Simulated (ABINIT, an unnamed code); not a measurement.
# Do two plane-wave codes agree on CdS (Hawleyite)?, part 2 of 2

At matched settings, how closely do two programs agree for CdS (Hawleyite)?

ABINIT 10.8.3 and the unnamed code; PBE and many-body steps on it, plane waves. Known limits of the many-body steps: not at the basis limit; no spin-orbit coupling; coarse k mesh.

So far. Step 4 (ABINIT, norm-conserving, Godby-Needs plasmon pole): The gap on the mesh goes from 1.14 eV to 2.10 eV, a correction of +0.95 eV. Step 5 (unnamed code, norm-conserving, Godby-Needs plasmon pole): Against G0W0 in ABINIT (4×4×4 mesh, 142 bands, screening to 176.9 eV, Godby-Needs plasmon pole), the gap moves by −0.060 eV.

## 6. The unnamed code, PAW, contour deformation

This step: G0W0 on PBE, plane waves, PAW.

input.yaml reads:

```yaml
crystal:
  lattice:
    - [0.0, 2.9165, 2.9165]
    - [2.9165, 0.0, 2.9165]
    - [2.9165, 2.9165, 0.0]
  atoms:
    - { symbol: Cd, position: [0.0, 0.0, 0.0] }
    - { symbol: S, position: [0.25, 0.25, 0.25] }
kpoints:
  mp_grid: { grid: [4, 4, 4] }
hamiltonian:
  xc: pbe
scf:
  occupations: { method: fixed }
gw:
  n_empty_bands: 129
  ecut_chi: 176.87
  qp_bands: [v2, c2]
  qp_kpoints: [[0.0, 0.0, 0.0]]
  screening: { model: contour_deformation }
```

Command:

```bash
$ dft run input.yaml --threads 4 --pin off --max-ram 14745MiB --backend cpu --events-out ev --progress --plain --runs-dir out
```

Numbers of over 12 decimals in the logs are rounded to 6 here.

The log of the run:

```text
[...]
Crystal: 2 atoms, lattice volume = 49.615 Å³
Basis set: ecut = 420 eV, 941 PW (Γ)
Bands: 17, of which v1, the nominal top of the filled ones, is band 13 counted from 1 (12 counted from 0)
Symmetry: 24 space group operations
[...]
k-points: 8 of 64 (time reversal used)
[...]
SCF iter   1: F=—  HF=-9157.774126 eV  |F-HF|=—  |Δ(HF+E_count)|=         —  Δρ=7.53e-4  dr2=3.11e-4  ethr=1.77e-3  ⟨swp⟩=4.9  Hψ=582  notcnv=0  defer=15
[...]
SCF iter   6: F=-9157.774793 eV  HF=-9157.774793 eV  |F-HF|=1.35e-10  |Δ(HF+E_count)|=   6.87e-9  Δρ=6.72e-6  dr2=1.44e-8  ethr=2.22e-10  ⟨swp⟩=3.9  Hψ=533  notcnv=0
SCF 1 converged in 6 iterations: F = -9157.774793 eV  dr2 = 1.44e-8
[...]
NSCF: frozen V_eff on 8 k-points
G₀W₀ screening: q 1/8
[... further progress lines ...]
[...]
SCF converged after 6 iterations
Free energy (F): -9157.774793 eV
[...]
Internal energy: -9157.774793 eV  (E = F + TS)
E sigma→0 (E₀):  -9157.774793 eV
Fermi energy:    6.932785 eV
[...]
--- Band table (eV; the first three rows and the last of 8) ---
  k-point 0: bands = [... 9 lower, -0.3316, 6.9328, 6.9328, 6.9328, 8.0672, 13.4433, 13.4433, 13.4433]
  k-point 1: bands = [... 9 lower, -0.3273, 4.4373, 6.5358, 6.5358, 9.7026, 13.1964, 13.9464, 13.9464]
  k-point 2: bands = [... 9 lower, 0.0503, 2.5282, 6.1805, 6.1805, 9.9338, 13.9119, 13.9119, 14.3864]
  k-point 7: bands = [... 9 lower, 0.3014, 3.0284, 4.6657, 4.7437, 12.3482, 12.3514, 14.1420, 14.9583]
--- G₀W₀: contour deformation, 7 samples at zero and on the imaginary axis and 2 off it, 64 q-points, 129 empty bands' worth ---
[...]
0    12      6.9328   -21.0432     2.3698   -18.1114  0.7262     6.3515     6.3708  root
     0    13      6.9328   -21.0432     2.3698   -18.1114  0.7262     6.3515     6.3708  root
     0    14      8.0672    -8.4243    -3.8446   -12.3908  0.7631     8.1897     8.1891  root
     0    15     13.4433    -6.4530    -4.5197   -11.3276  0.7482    13.8048    13.7981  root
```

The job ended after 9.3 s (4 threads of Arm Neoverse V2, shared host; peak memory 0.5 GiB).

This step gave:

* G0W0 gap on the points computed: 1.818 eV
* starting gap on the mesh: 1.134 eV
* Z at the valence top: 0.7262
* Z at the conduction bottom: 0.7631
* k of the valence top: 0, 0, 0
* k of the conduction bottom: 0, 0, 0
* gap by the linearised equation: 1.838 eV

Against G0W0 in ABINIT (4×4×4 mesh, 142 bands, screening to 176.9 eV, Godby-Needs plasmon pole), the gap moves by −0.280 eV.

## 7. The unnamed code, norm-conserving, contour deformation

This step: G0W0 on PBE, plane waves, norm-conserving pseudopotentials.

input.yaml, as its differences from that of step 6:

```diff
@@ -12,2 +12,3 @@
   xc: pbe
+  pseudopotentials: { kind: nc, accuracy: standard }
 scf:
@@ -20 +21,4 @@
   screening: { model: contour_deformation }
+  pair_densities: pseudo
+basis:
+  ecutwfc: 1278.94
```

The log of the run:

```text
[...]
Crystal: 2 atoms, lattice volume = 49.615 Å³
Basis set: ecut = 1278.94 eV, 5065 PW (Γ)
Bands: 17, of which v1, the nominal top of the filled ones, is band 13 counted from 1 (12 counted from 0)
Symmetry: 24 space group operations
[...]
k-points: 8 of 64 (time reversal used)
[...]
k-point 7: bands = [... 9 lower, 0.3695, 3.1000, 4.7370, 4.8140, 12.4186, 12.4244, 14.2187, 15.0357]
[...]
0    12      7.0021   -18.5123     2.3985   -15.3762  0.7247     6.2236     6.2644  root
     0    13      7.0021   -18.5123     2.3985   -15.3762  0.7247     6.2236     6.2644  root
     0    14      8.1368    -6.6783    -3.8870   -10.6441  0.7623     8.2159     8.2156  root
     0    15     13.5197    -5.8031    -4.5155   -10.6424  0.7480    13.8490    13.8435  root
[key lines of the parts left out:]
SCF converged after 7 iterations
Free energy (F): -5071.747849 eV
Fermi energy:    7.002095 eV
```

The job ended after 20 s (4 threads; peak memory 0.92 GiB).

Numbers from this step:

| Property | Result |
| --- | --- |
| G0W0 gap on the points computed | 1.951 eV |
| starting gap on the mesh | 1.135 eV |
| k of the valence top | 0, 0, 0 |
| k of the conduction bottom | 0, 0, 0 |
| gap by the linearised equation | 1.992 eV |

Against G0W0 in the unnamed code (4×4×4 mesh, 142 bands, screening to 176.87 eV, contour deformation), the gap moves by +0.133 eV.

## 8. The runs together

Times are wall times on the hardware named with each run, good to a factor of about two. A run's time includes the screening step that it read.

```csv
run,mesh,bands,screening cutoff (eV),DFT gap (eV),gap on the mesh (eV),direct (eV),ε∞ used,time
"ABINIT, norm-conserving, Godby-Needs plasmon pole",4×4×4,142,176.9,1.145,2.098,2.098,11.07,-
"unnamed code, norm-conserving, Godby-Needs plasmon pole",4×4×4,142,176.87,1.135,2.038,-,10.72,14 s
"unnamed code, PAW, contour deformation",4×4×4,142,176.87,1.134,1.818,-,10.73,9.3 s
"unnamed code, norm-conserving, contour deformation",4×4×4,142,176.87,1.135,1.951,-,10.72,20 s
```

## 9. Results

* ABINIT, norm-conserving, Godby-Needs plasmon pole: 2.098 eV
* the unnamed code, norm-conserving, Godby-Needs plasmon pole: 2.038 eV
* the unnamed code, PAW, contour deformation: 1.818 eV
* the unnamed code, norm-conserving, contour deformation: 1.951 eV
* known limits: not at the basis limit; no spin-orbit coupling; coarse k mesh

unnamed code, norm-conserving, Godby-Needs plasmon pole lies −0.060 eV from ABINIT, norm-conserving, Godby-Needs plasmon pole; the starts differ by −0.010 eV and the shifts by −0.050 eV. The unnamed code solves the quasiparticle equation for its root while ABINIT linearises it; linearised, the unnamed code gives 2.042 eV, −0.056 eV from ABINIT. The unnamed code, PAW, contour deformation lies −0.280 eV from ABINIT, norm-conserving, Godby-Needs plasmon pole; the starts differ by −0.010 eV and the shifts by −0.269 eV. The unnamed code solves the quasiparticle equation for its root while ABINIT linearises it; linearised, the unnamed code gives 1.838 eV, −0.260 eV from ABINIT. The unnamed code, norm-conserving, contour deformation lies −0.147 eV from ABINIT, norm-conserving, Godby-Needs plasmon pole; the starts differ by −0.010 eV and the shifts by −0.137 eV. The unnamed code solves the quasiparticle equation for its root while ABINIT linearises it; linearised, the unnamed code gives 1.992 eV, −0.106 eV from ABINIT. Rows with PAW differ in potentials and in the treatment of core-valence exchange; only pairs with norm-conserving files and the same frequency model test the programs themselves. The unnamed code builds its density on the GW mesh itself and its time holds the whole chain; ABINIT read a density from a denser mesh. Bands and cutoff are finite, so the gap is not at the basis limit. The miss can reach some tenths of an eV and take either sign; the mesh is an error of its own. In the G0W0 runs levels were corrected at 1 k point alone, so a gap called «on the mesh» is the least over those, and an edge elsewhere would be missed. The 4×4×4 mesh is coarse for this cell (its supercell is 16 Å along the shortest edge). The RPA ε∞ on it, from the PBE start, is 10.72; such meshes misread the long-range screening, most where the gap is narrow. The many-body steps are scalar-relativistic: spin-orbit coupling is not in them.

[Paths, hosts, dates, memory and timing lines, banners, echoed tables and standing remarks are left out of the program output.]

[Logs are printed without paths, hosts, clocks, repeated set-up lines and the standing remarks that a program may print on its own settings, such as how far it seeks lower states.]

[Runs of the session that timed out or met a known fault of the program may be left out.]

[Hosts, paths, dates, database ids (printed as entryN), source tags and the programs' standing remarks are cut or masked in the printed files.]

[G0W0 gaps are taken among the corrected bands and points alone; a level outside them can change the order at an edge.]

[Where the unnamed code stands beside ABINIT at settings called matched, ABINIT's density can come from a denser mesh and the files from another edition; pairs whose starting gaps differed by over 0.03 eV were left out, so agreement reads better than it is.]
